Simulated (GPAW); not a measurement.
## Core-hole calculation of the Ni K edge in NiSe (Sederholmite, P6_3/mmc)

What does one-electron theory with a core hole give for the Ni K edge of NiSe (Sederholmite, P6_3/mmc)?

Program: GPAW 26.7.0. Level of theory: X-ray absorption from dipole matrix elements to empty bands, plane-wave PAW LDA. Results are calculated unless marked as measured.

## Step 1: Set-up

The structure is hexagonal, space group P6_3/mmc (No. 194). Conventional cell: a = 3.661 Å, b = 3.661 Å, c = 5.356 Å, α = 90.00°, β = 90.00°, γ = 120.00°. Nearest to Se lie 6 Ni at 2.50 Å. Nearest to Ni lie 6 Se at 2.50 Å and 2 Ni at 2.68 Å. Farther neighbours and most contacts between anions are not listed.

Coordinates:

```xyz
4
Lattice="3.6613 0.0000 0.0000 -1.8307 3.1708 0.0000 0.0000 0.0000 5.3562" Properties=species:S:1:pos:R:3 pbc="T T T"
Se    1.8307    1.0569    4.0171
Se    0.0000    2.1139    1.3391
Ni    0.0000    0.0000    2.6781
Ni    0.0000    0.0000    0.0000
```

## Step 2: Ground state of the crystal

A plain self-consistent run shows whether there is a gap and which moments survive; both decide the set-up of the core-hole run.

scf.py

```python
import numpy as np
from ase import Atoms
from ase.parallel import parprint, paropen
from gpaw import GPAW, PW, FermiDirac, Mixer, MixerDif, setup_paths
from gpaw.test import gen
setup_paths.insert(0, '.')
gen('Ni', name='nch1s', xcname='LDA', corehole=(1, 0, 0), write_xml=True)
from gpaw.mpi import world
world.barrier()

atoms = Atoms('Se2Ni2',
    cell=[[3.6613, 0, 0],
     [-1.83065, 3.17077881, 0],
     [0, 0, 5.3562]],
    scaled_positions=[[0.66666667, 0.33333333, 0.75],
     [0.33333333, 0.66666667, 0.25],
     [0, 0, 0.5],
     [0, 0, 0]],
    magmoms=[0.0, 0.0, 2.0, 2.0],
    pbc=True)
atoms.calc = calc = GPAW(legacy_gpaw=True, mode=PW(430, force_complex_dtype=True), xc='LDA', setups={2: 'nch1s'},
    kpts={'size': (8, 8, 5), 'gamma': True}, occupations=FermiDirac(0.05),
    charge=0, mixer=MixerDif(0.05, 8, 50), maxiter=150,
    convergence={'density': 0.0001, 'eigenstates': 1e-6}, txt='scf.txt')
energy = atoms.get_potential_energy() + calc.get_reference_energy()
ef = calc.get_fermi_level()
out = dict(energy=energy, fermi=ef, forces=atoms.get_forces().tolist(), magmoms=atoms.get_magnetic_moments().tolist())
parprint(f'all-electron energy {energy:.4f} eV, Fermi level {ef:.4f} eV')
ev = np.array([[calc.get_eigenvalues(k, s) for k in range(len(calc.get_ibz_k_points()))] for s in range(calc.get_number_of_spins())])
out['homo'], out['lumo'], out['counts'] = ev[ev < ef].max(), ev[ev > ef].min(), sorted(set((ev < ef).sum((0, 2)).tolist()))
out['filled'] = (ev[:, 0] < ef).sum(1).tolist()
import json
with paropen('out.json', 'w') as f:
    json.dump(out, f)
```

On the command line:

```
OMP_NUM_THREADS=1 mpirun -n 4 gpaw python scf.py
```

Numbers of over 12 decimals in the logs are rounded to 6 here.

What it wrote:

```text
Input parameters:
  convergence: {density: 0.0001,
                eigenstates: 1e-06}
  kpts: {gamma: True,
         size: (8, 8, 5)}
  maxiter: 150
  mixer: {backend: pulay,
          beta: 0.05,
          method: difference,
          nmaxold: 8,
          weight: 50}
  mode: {ecut: 430.0,
         force_complex_dtype: True,
         name: pw}
  occupations: {fixmagmom: False,
                name: fermi-dirac,
                width: 0.05}
  setups: {2: nch1s}

Initialize ...

[... PAW data sets ...]

Reference energy: -214635.539021  # eV

Spin-polarized calculation.
Initial magnetic moment: 4.000000

[... convergence settings ...]
Symmetries present (total): 12
  [... symmetry matrices ...]

320 k-points: 8 x 8 x 5 Monkhorst-Pack grid + [1/16,1/16,0.000000]
40 k-points in the irreducible part of the Brillouin zone
       k-points in crystal coordinates                weights
   0:     0.00000000    0.00000000    0.00000000          1/320
   1:     0.00000000    0.00000000    0.20000000          2/320
   2:     0.00000000    0.00000000    0.40000000          2/320
   3:     0.12500000    0.00000000   -0.40000000          6/320
   4:     0.12500000    0.00000000   -0.20000000          6/320
   5:     0.12500000    0.00000000    0.00000000          6/320
   6:     0.12500000    0.00000000    0.20000000          6/320
   7:     0.12500000    0.00000000    0.40000000          6/320
   8:     0.25000000   -0.12500000    0.00000000          6/320
   9:     0.25000000   -0.12500000    0.20000000         12/320
          ...
  39:     0.50000000    0.50000000    0.40000000          6/320

Wave functions: Plane wave expansion
  Cutoff energy: 430.000 eV
  Number of coefficients (min, max): 1239, 1272
  Pulay-stress correction: 0.000000 eV/Ang^3 (de/decut=0.000000)
  Using FFTW library
  Wavefunction extrapolation:
    Improved wavefunction reuse through dual PAW basis

Occupation numbers: Fermi-Dirac:
  width: 0.0500  # eV

Eigensolver
   Davidson(niter=2)

Densities:
  Coarse grid: 18*18*27 grid
  Fine grid: 36*36*54 grid
  Total Charge: 0.000000

Density mixing:
  Method: difference
  Backend: pulay
  Linear mixing parameter: 0.05
  old densities: 8
  Width of damping distribution: 1.1
  Damping of long wavelength oscillations: 50

[... Hamiltonian set-up ...]
Number of atoms: 4
Number of atomic orbitals: 32
Number of bands in calculation: 32
Number of valence electrons: 44
Bands to converge: occupied

... initialized

Initializing position-dependent things.

Density initialized from atomic densities
Creating initial wave functions:
  32 bands from LCAO basis set

            Se

       Nie

       Ni

Atomic positions and initial magnetic moments

Positions:
   0 Se     1.830650    1.056926    4.017150    ( 0.0000,  0.0000,  0.0000)
   1 Se    -0.000000    2.113853    1.339050    ( 0.0000,  0.0000,  0.0000)
   2 Ni     0.000000    0.000000    2.678100    ( 0.0000,  0.0000,  2.0000)
   3 Ni     0.000000    0.000000    0.000000    ( 0.0000,  0.0000,  2.0000)

Unit cell:
           periodic     x           y           z      points  spacing
  1. axis:    yes    3.661300    0.000000    0.000000    18     0.1762
  2. axis:    yes   -1.830650    3.170779    0.000000    18     0.1762
  3. axis:    yes    0.000000    0.000000    5.356200    27     0.1984

  Lengths:   3.661300   3.661300   5.356200
  Angles:   90.000000  90.000000 120.000000

Effective grid spacing dv^(1/3) = 0.1923

iter:   1   -26.975068                   +4.0020
iter:   2   -26.889238   -0.65  -1.35    +1.6925
iter:   3   -26.243332   -0.94  -1.45    +0.3610
iter:   4   -26.150714   -2.07  -1.69    +0.2201
iter:   5   -26.113764   -2.66  -1.73    +0.0695
iter:   6   -26.117703   -4.01  -2.23    +0.0136
iter:   7   -26.113474c  -4.81  -2.23    +0.0021
iter:   8   -26.099116c  -3.64  -2.32    -0.0005
iter:   9   -26.098463c  -5.07  -2.65    -0.0005
iter:  10   -26.097685c  -5.32  -2.76    -0.0003
iter:  11   -26.097546c  -5.54  -3.33    -0.0001
iter:  12   -26.097560c  -5.45  -3.46    -0.0001
iter:  13   -26.097521c  -5.71  -3.67    -0.0000
iter:  14   -26.097520c  -7.37c -4.19c   -0.0000

Converged after 14 iterations.

Dipole moment: (-0.000000, 0.000000, 0.000000) |e|*Ang

Total magnetic moment: (0.000000, 0.000000, -0.000005)
Local magnetic moments:
   0 Se ( 0.000000,  0.000000, -0.000000)
   1 Se ( 0.000000,  0.000000, -0.000000)
   2 Ni ( 0.000000,  0.000000, -0.000003)
   3 Ni ( 0.000000,  0.000000, -0.000003)

Energy contributions relative to reference atoms: (reference = -214635.539021)

Kinetic:        +24.425998
Potential:      -18.438674
External:        +0.000000
XC:             -32.150696
Entropy (-ST):   -0.018908
Local:           +0.075307
SIC:             +0.000000
--------------------------
Free energy:    -26.106974
Extrapolated:   -26.097520

Spin contamination: 0.000001 electrons
Showing only first 2 kpts
                      Up                     Down
 Kpt  Band  Eigenvalues  Occupancy  Eigenvalues  Occupancy
  0    20      8.02262    0.98339      8.02261    0.98340
  0    21      8.18212    0.70912      8.18212    0.70912
  0    22      9.80131    0.00000      9.80130    0.00000
  0    23      9.80131    0.00000      9.80131    0.00000

  1    20      7.68852    0.99998      7.68852    0.99998
  1    21      7.69243    0.99998      7.69243    0.99998
  1    22      9.67353    0.00000      9.67353    0.00000
  1    23      9.67355    0.00000      9.67354    0.00000

Fermi level: 8.22668

No gap
No difference between direct/indirect transitions

Forces in eV/Ang:
  0 Se    0.00000    0.00000    0.00007
  1 Se   -0.00000    0.00000   -0.00007
  2 Ni    0.00000   -0.00000    0.00000
  3 Ni    0.00000    0.00000    0.00000
Scalar-relativistic atomic LDA calculation for Ni (Nickel, Z=28)
Core hole in 1s state (1s occupation: 2.0)
600 radial gridpoints.
|------------------------------------------------|
|------------------------------------------------|
[... the atom generator's iteration count ...]

Energy contributions:
-------------------------
Kinetic:    +1537.751258
XC:           -60.699976
Potential:  -2994.820198
-------------------------
Total:      -1517.768916

state      eigenvalue         ekin         rmax
-----------------------------------------------
1s^2.0 :  -301.035028   388.934024        0.035
2s^2.0 :   -35.997604    72.392377        0.205
2p^6.0 :   -31.023259    70.728959        0.165
3s^2.0 :    -4.059448    15.962886        0.640
3p^6.0 :    -2.618967    14.035345        0.646
3d^8.0 :    -0.335915     8.991402        0.627
4s^2.0 :    -0.215280     1.327822        2.220
4p^0.0 :    -0.049170     0.563687        3.144
-----------------------------------------------
(units: Bohr and Hartree)

Generating PAW setup
Kinetic energy of the core from tauc = 1391.507298
Cutoffs:
rc(s)=2.200
rc(p)=2.280
rc(d)=2.150
rc(vbar)=2.220
rc(comp)=2.180
rc(nct)=2.280

Kinetic energy of the core states: 1378.952329
Charge: 0.0
Core electrons: 12.0
Valence electrons: 16.0
Pseudo-core charge: 0.043714
Shape function alpha=2.104
Pseudo-electron charge 4.284307
state    eigenvalue         norm
--------------------------------
4s(2) :    -0.215280     1.060160
*s    :     0.784720
3p(6) :    -2.618967     0.052480
4p(0) :    -0.049170     1.003908
3d(8) :    -0.335915     0.225674
*d    :     0.664085
--------------------------------

Diagonalizing with gridspacing h=0.050

state   all-electron     PAW
-------------------------------
4s:      -0.215280    -0.215531
3p:      -2.618967    -2.619713
3d:      -0.335915    -0.336667
*f:                    0.071842
-------------------------------
all-electron energy -214661.6365 eV, Fermi level 8.2267 eV
```

It took 14 s on 4 MPI ranks of AMD EPYC 9R14 (Zen 4), shared host; peak memory 0.24 GiB.

The mesh shows no gap, so the system is treated as a metal and the core electron is put at the Fermi level (neutral cell).

## Step 3: Spectrum without a core hole, Ni atom 3

This cheap baseline ignores the attraction of the hole: it shows the absorber's empty states as they are in the ground state. The data set with a hole of occupation 0 only carries the core orbital.

The absorber has 6 Se at 2.50 Å (octahedral, site symmetry -3m).

xas.py

```python
import numpy as np
from ase import Atoms
from ase.parallel import parprint, paropen
from gpaw import GPAW, PW, FermiDirac, Mixer, MixerDif, setup_paths
from gpaw.test import gen
setup_paths.insert(0, '.')
gen('Ni', name='nch1s', xcname='LDA', corehole=(1, 0, 0), write_xml=True)
from gpaw.mpi import world
world.barrier()

atoms = Atoms('Se2Ni2',
    cell=[[3.6613, 0, 0],
     [-1.83065, 3.17077881, 0],
     [0, 0, 5.3562]],
    scaled_positions=[[0.66666667, 0.33333333, 0.75],
     [0.33333333, 0.66666667, 0.25],
     [0, 0, 0.5],
     [0, 0, 0]],
    magmoms=[0.0, 0.0, 2.0, 2.0],
    pbc=True)
atoms.calc = calc = GPAW(legacy_gpaw=True, mode=PW(430, force_complex_dtype=True), xc='LDA', setups={2: 'nch1s'},
    kpts={'size': (11, 11, 7), 'gamma': True}, occupations=FermiDirac(0.1),
    charge=0, mixer=MixerDif(0.05, 8, 50), maxiter=150,
    convergence={'density': 0.0001, 'eigenstates': 1e-6}, txt='scf.txt')
energy = atoms.get_potential_energy() + calc.get_reference_energy()
ef = calc.get_fermi_level()
out = dict(energy=energy, fermi=ef, forces=atoms.get_forces().tolist(), magmoms=atoms.get_magnetic_moments().tolist())
parprint(f'all-electron energy {energy:.4f} eV, Fermi level {ef:.4f} eV')
ev = np.array([[calc.get_eigenvalues(k, s) for k in range(len(calc.get_ibz_k_points()))] for s in range(calc.get_number_of_spins())])
out['homo'], out['lumo'], out['counts'] = ev[ev < ef].max(), ev[ev > ef].min(), sorted(set((ev < ef).sum((0, 2)).tolist()))
out['filled'] = (ev[:, 0] < ef).sum(1).tolist()

from ase.units import Ha
from gpaw.xas import dipole_matrix_elements
nb = int(calc.get_number_of_electrons() / 2) + 50
top, nb = nb, nb + 8 + nb // 12
nscf = calc.fixed_density(kpts={'size': (5, 5, 3), 'gamma': True}, nbands=nb,
    convergence={'bands': top, 'eigenstates': 5e-3}, maxiter=60, txt='nscf.txt')
cell = atoms.cell.array
ops = [cell.T @ U.T @ np.linalg.inv(cell.T) for U in nscf.wfs.kd.symmetry.op_scc]
E = np.arange(-25, 34, 0.1)
fwhm = np.interp(E, [4, 25], [1.44, 3.5])
Y, X, zero, highest = 0, 0, 1e9, 1e9
for spin in range(nscf.get_number_of_spins()):
    wfs = nscf.wfs
    mine = wfs.bd.get_slice()  # this rank's bands
    A = dipole_matrix_elements(wfs.setups[2])
    eps = np.zeros((wfs.kd.nibzkpts, nb))
    d = np.zeros((3, A.shape[1], wfs.kd.nibzkpts, nb), complex)
    for kpt in wfs.kpt_u:
        if kpt.s == spin and 2 in kpt.P_ani:
            eps[kpt.k, mine] = kpt.eps_n * Ha
            d[:, :, kpt.k, mine] = (kpt.weight * wfs.nspins / 2) ** 0.5 * np.inner(A, kpt.P_ani[2])
    world.sum(eps)
    world.sum(d)
    T = np.einsum('amkn,bmkn->abkn', d, d.conj()).real
    T = sum(np.einsum('ai,ijkn,bj->abkn', R, T, R) for R in ops) / len(ops)
    empty = eps > ef
    zero, highest = min(zero, eps[empty].min()), min(highest, eps[:, top - 1].min())
    lines = [(eps, T, empty)] if spin == 0 else lines + [(eps, T, empty)]
for eps, T, empty in lines:
    f = np.einsum('aakn->akn', T).reshape(3, -1)
    x = eps.ravel() - zero
    w = np.interp(x, E, fwhm) / 2.35482
    g = np.exp(-0.5 * ((E[:, None] - x) / w) ** 2) / (w * (2 * np.pi) ** 0.5)
    Y = Y + (f * empty.ravel()) @ g.T
    X = X + (f * ~empty.ravel()) @ g.T
out.update(E=E.round(2).tolist(), xas=Y.tolist(), xes=X.tolist(), zero=zero, valid=highest - zero, nk=len(eps), nb=nb)
for i in range(0, len(E), 10):
    parprint(f'{E[i]:7.2f}', *(f'{v:10.3e}' for v in Y[:, i]))
import json
with paropen('out.json', 'w') as f:
    json.dump(out, f)
```

On the command line:

```
OMP_NUM_THREADS=1 mpirun -n 4 gpaw python xas.py
```

What it wrote:

```text
Input parameters:
  convergence: {density: 0.0001,
                eigenstates: 1e-06}
  kpts: {gamma: True,
         size: (11, 11, 7)}
  maxiter: 150
  mixer: {backend: pulay,
          beta: 0.05,
          method: difference,
          nmaxold: 8,
          weight: 50}
  mode: {ecut: 430.0,
         force_complex_dtype: True,
         name: pw}
  occupations: {fixmagmom: False,
                name: fermi-dirac,
[...]
4s:      -0.215280    -0.215531
3p:      -2.618967    -2.619713
3d:      -0.335915    -0.336667
*f:                    0.071842
-------------------------------
all-electron energy -214661.6274 eV, Fermi level 8.2174 eV
 -25.00 2.225e-254 2.225e-254 4.733e-254
 -24.00 1.326e-244 1.326e-244 2.689e-244
 -23.00 5.113e-235 5.113e-235 9.752e-235
 -22.00 1.279e-225 1.279e-225 2.262e-225
[...]
32.00  3.627e-07  3.627e-07  3.663e-07
  33.00  3.809e-07  3.809e-07  3.451e-07
[key lines of the parts left out:]
Converged after 13 iterations.
Dipole moment: (-0.000000, 0.000000, 0.000000) |e|*Ang
Free energy:    -26.133976
Fermi level: 8.21743
```

The job ended after 30 s (4 MPI ranks; peak memory 0.31 GiB; 2 min of CPU time).

The Ni K spectrum, Ni atom 3, no core hole (energy from the lowest empty level; intensity scaled to a mean of 1 over the first 20 eV; polarised curves are means over the symmetry-equivalent atoms):

```
E (eV)  isotropic  ε ⊥ c  ε ∥ c
  -2.0       0.00   0.00   0.00
  -1.5       0.01   0.01   0.01
  -1.0       0.04   0.04   0.03
  -0.5       0.12   0.13   0.11
   0.0       0.23   0.24   0.20
   0.5       0.25   0.28   0.21
   1.0       0.17   0.19   0.14
   1.5       0.08   0.09   0.06
   2.0       0.05   0.06   0.04
   2.5       0.08   0.09   0.07
   3.0       0.15   0.14   0.16
   3.5       0.28   0.24   0.36
   4.0       0.48   0.40   0.63
   4.5       0.62   0.55   0.76
   5.0       0.66   0.67   0.64
   5.5       0.80   0.89   0.62
   6.0       1.14   1.22   0.97
   6.5       1.54   1.53   1.54
   7.0       1.84   1.80   1.91
   7.5       1.95   1.98   1.87
   8.0       1.78   1.88   1.59
   8.5       1.39   1.46   1.26
   9.0       1.04   1.03   1.05
   9.5       0.90   0.84   1.03
  10.0       0.98   0.89   1.16
  10.5       1.14   1.07   1.27
  11.0       1.24   1.22   1.26
  11.5       1.25   1.29   1.15
  12.0       1.22   1.30   1.05
  12.5       1.21   1.30   1.03
  13.0       1.23   1.30   1.09
  13.5       1.25   1.28   1.18
  14.0       1.24   1.24   1.23
  14.5       1.20   1.19   1.23
  15.0       1.17   1.17   1.18
  15.5       1.18   1.19   1.14
  16.0       1.21   1.24   1.16
  16.5       1.24   1.25   1.22
  17.0       1.25   1.22   1.30
  17.5       1.23   1.17   1.36
  18.0       1.21   1.13   1.37
  18.5       1.20   1.12   1.35
  19.0       1.20   1.14   1.32
  19.5       1.20   1.16   1.28
  20.0       1.19   1.16   1.24
  20.5       1.14   1.13   1.17
  21.0       1.07   1.06   1.09
  21.5       0.99   0.98   1.02
  22.0       0.93   0.92   0.95
  22.5       0.92   0.92   0.92
  23.0       0.96   0.97   0.93
  23.5       1.03   1.06   0.97
  24.0       1.12   1.16   1.03
  24.5       1.18   1.23   1.08
  25.0       1.20   1.24   1.11
  25.5       1.17   1.21   1.10
  26.0       1.11   1.14   1.06
  26.5       1.04   1.06   1.00
  27.0       0.96   0.97   0.94
  27.5       0.90   0.89   0.90
  28.0       0.84   0.83   0.87
  28.5       0.81   0.78   0.87
  29.0       0.80   0.75   0.89
  29.5       0.80   0.74   0.91
  30.0       0.82   0.76   0.94
  30.5       0.86   0.80   0.97
  31.0       0.91   0.86   0.99
  31.5       0.96   0.93   1.01
  32.0       1.00   1.00   1.00
```

Main maxima below 30 eV (height): 0.3 eV (0.26), 7.5 eV (1.95), 11.3 eV (1.25), 13.6 eV (1.25), 16.9 eV (1.25) and 25.0 eV (1.20). A K edge sees empty p states. The first eV above the zero hold little dipole weight, as the lowest empty bands are of d character; the main edge, of 4p character, rises through 0.6 near 4 eV above the zero.

The same matrix elements for filled bands give the Ni K emission of Ni atom 3 (ground-state approximation; energy from the lowest empty level, largest value 1):

```
E (eV)  emission
-24.00      0.00
-23.25      0.00
-22.50      0.00
-21.75      0.00
-21.00      0.00
-20.25      0.00
-19.50      0.00
-18.75      0.00
-18.00      0.00
-17.25      0.00
-16.50      0.00
-15.75      0.02
-15.00      0.09
-14.25      0.23
-13.50      0.22
-12.75      0.07
-12.00      0.01
-11.25      0.00
-10.50      0.00
 -9.75      0.00
 -9.00      0.00
 -8.25      0.01
 -7.50      0.11
 -6.75      0.32
 -6.00      0.48
 -5.25      0.68
 -4.50      0.94
 -3.75      0.89
 -3.00      0.39
 -2.25      0.20
 -1.50      0.32
 -0.75      0.36
  0.00      0.16
  0.75      0.03
  1.50      0.00
  2.25      0.00
  3.00      0.00
```

Emission maxima: -13.8 eV (0.26), -4.2 eV (1.00) and -1.0 eV (0.38).

## Step 4: Supercell without a hole, the energy reference

The photon energy needs a difference of total energies, so the cell and mesh of the coming hole run are first run without a hole.

Edit scf.py of step 2 so:

```diff
@@ -10,14 +10,22 @@
 
-atoms = Atoms('Se2Ni2',
-    cell=[[3.6613, 0, 0],
-     [-1.83065, 3.17077881, 0],
-     [0, 0, 5.3562]],
-    scaled_positions=[[0.66666667, 0.33333333, 0.75],
-     [0.33333333, 0.66666667, 0.25],
-     [0, 0, 0.5],
-     [0, 0, 0]],
-    magmoms=[0.0, 0.0, 2.0, 2.0],
+atoms = Atoms('Se6Ni6',
+    cell=[[-5.49195, 3.17077881, 0],
+     [-5.49195, -3.17077881, 0],
+     [3.6613, 0, 5.3562]],
+    scaled_positions=[[0.25, 0.91666667, 0.75],
+     [0.58333333, 0.25, 0.75],
+     [0.91666667, 0.58333333, 0.75],
+     [0.41666667, 0.75, 0.25],
+     [0.75, 0.08333333, 0.25],
+     [0.08333333, 0.41666667, 0.25],
+     [0.16666667, 0.16666667, 0.5],
+     [0.5, 0.5, 0.5],
+     [0.83333333, 0.83333333, 0.5],
+     [0, 0, 0],
+     [0.33333333, 0.33333333, 0],
+     [0.66666667, 0.66666667, 0]],
+    magmoms=[0.0, 0.0, 0.0, 0.0, 0.0, 0.0, 2.0, 2.0, 2.0, 2.0, 2.0, 2.0],
     pbc=True)
-atoms.calc = calc = GPAW(legacy_gpaw=True, mode=PW(430, force_complex_dtype=True), xc='LDA', setups={2: 'nch1s'},
-    kpts={'size': (8, 8, 5), 'gamma': True}, occupations=FermiDirac(0.05),
+atoms.calc = calc = GPAW(legacy_gpaw=True, mode=PW(430, force_complex_dtype=True), xc='LDA', setups={6: 'nch1s'},
+    kpts={'size': (3, 3, 3), 'gamma': True}, occupations=FermiDirac(0.1),
     charge=0, mixer=MixerDif(0.05, 8, 50), maxiter=150,
```

On the command line:

```
OMP_NUM_THREADS=1 mpirun -n 4 gpaw python scf.py
```

What it wrote:

```text
Input parameters:
  convergence: {density: 0.0001,
                eigenstates: 1e-06}
  kpts: {gamma: True,
         size: (3, 3, 3)}
  maxiter: 150
  mixer: {backend: pulay,
          beta: 0.05,
          method: difference,
          nmaxold: 8,
          weight: 50}
  mode: {ecut: 430.0,
         force_complex_dtype: True,
         name: pw}
  occupations: {fixmagmom: False,
                name: fermi-dirac,
[...]
*s    :     0.784720
3p(6) :    -2.618967     0.052480
4p(0) :    -0.049170     1.003908
3d(8) :    -0.335915     0.225674
*d    :     0.664085
--------------------------------

Diagonalizing with gridspacing h=0.050

state   all-electron     PAW
-------------------------------
4s:      -0.215280    -0.215531
3p:      -2.618967    -2.619713
3d:      -0.335915    -0.336667
*f:                    0.071842
-------------------------------
all-electron energy -643985.0388 eV, Fermi level 8.2291 eV
[key lines of the parts left out:]
Converged after 18 iterations.
Dipole moment: (0.000000, -0.000000, -0.000000) |e|*Ang
Free energy:    -78.529392
Fermi level: 8.22908
```

It took 52 s on 4 MPI ranks; peak memory 0.46 GiB.

Reference energy: -643985.039 eV with the cores included.

(Part 1 of 2 ends here.)

[Banner, clock and machine lines of the logs are left out without a mark of their own.]

[Logs are printed without paths, hosts, clocks, repeated set-up lines and the standing remarks that a program may print on its own settings, such as how far it seeks lower states.]

[Hosts, paths, dates, database ids (printed as entryN), source tags and the programs' standing remarks are cut or masked in the printed files.]

[Lists of maxima count a maximum above −3 eV only where it reaches 4 % of the highest in the window and stands out from its surroundings by 2 % of it (1.5 % where it reaches 55 %); shoulders and weaker maxima are passed over, and of the rest the first, up to two pre-edge ones and the few strongest are named.]
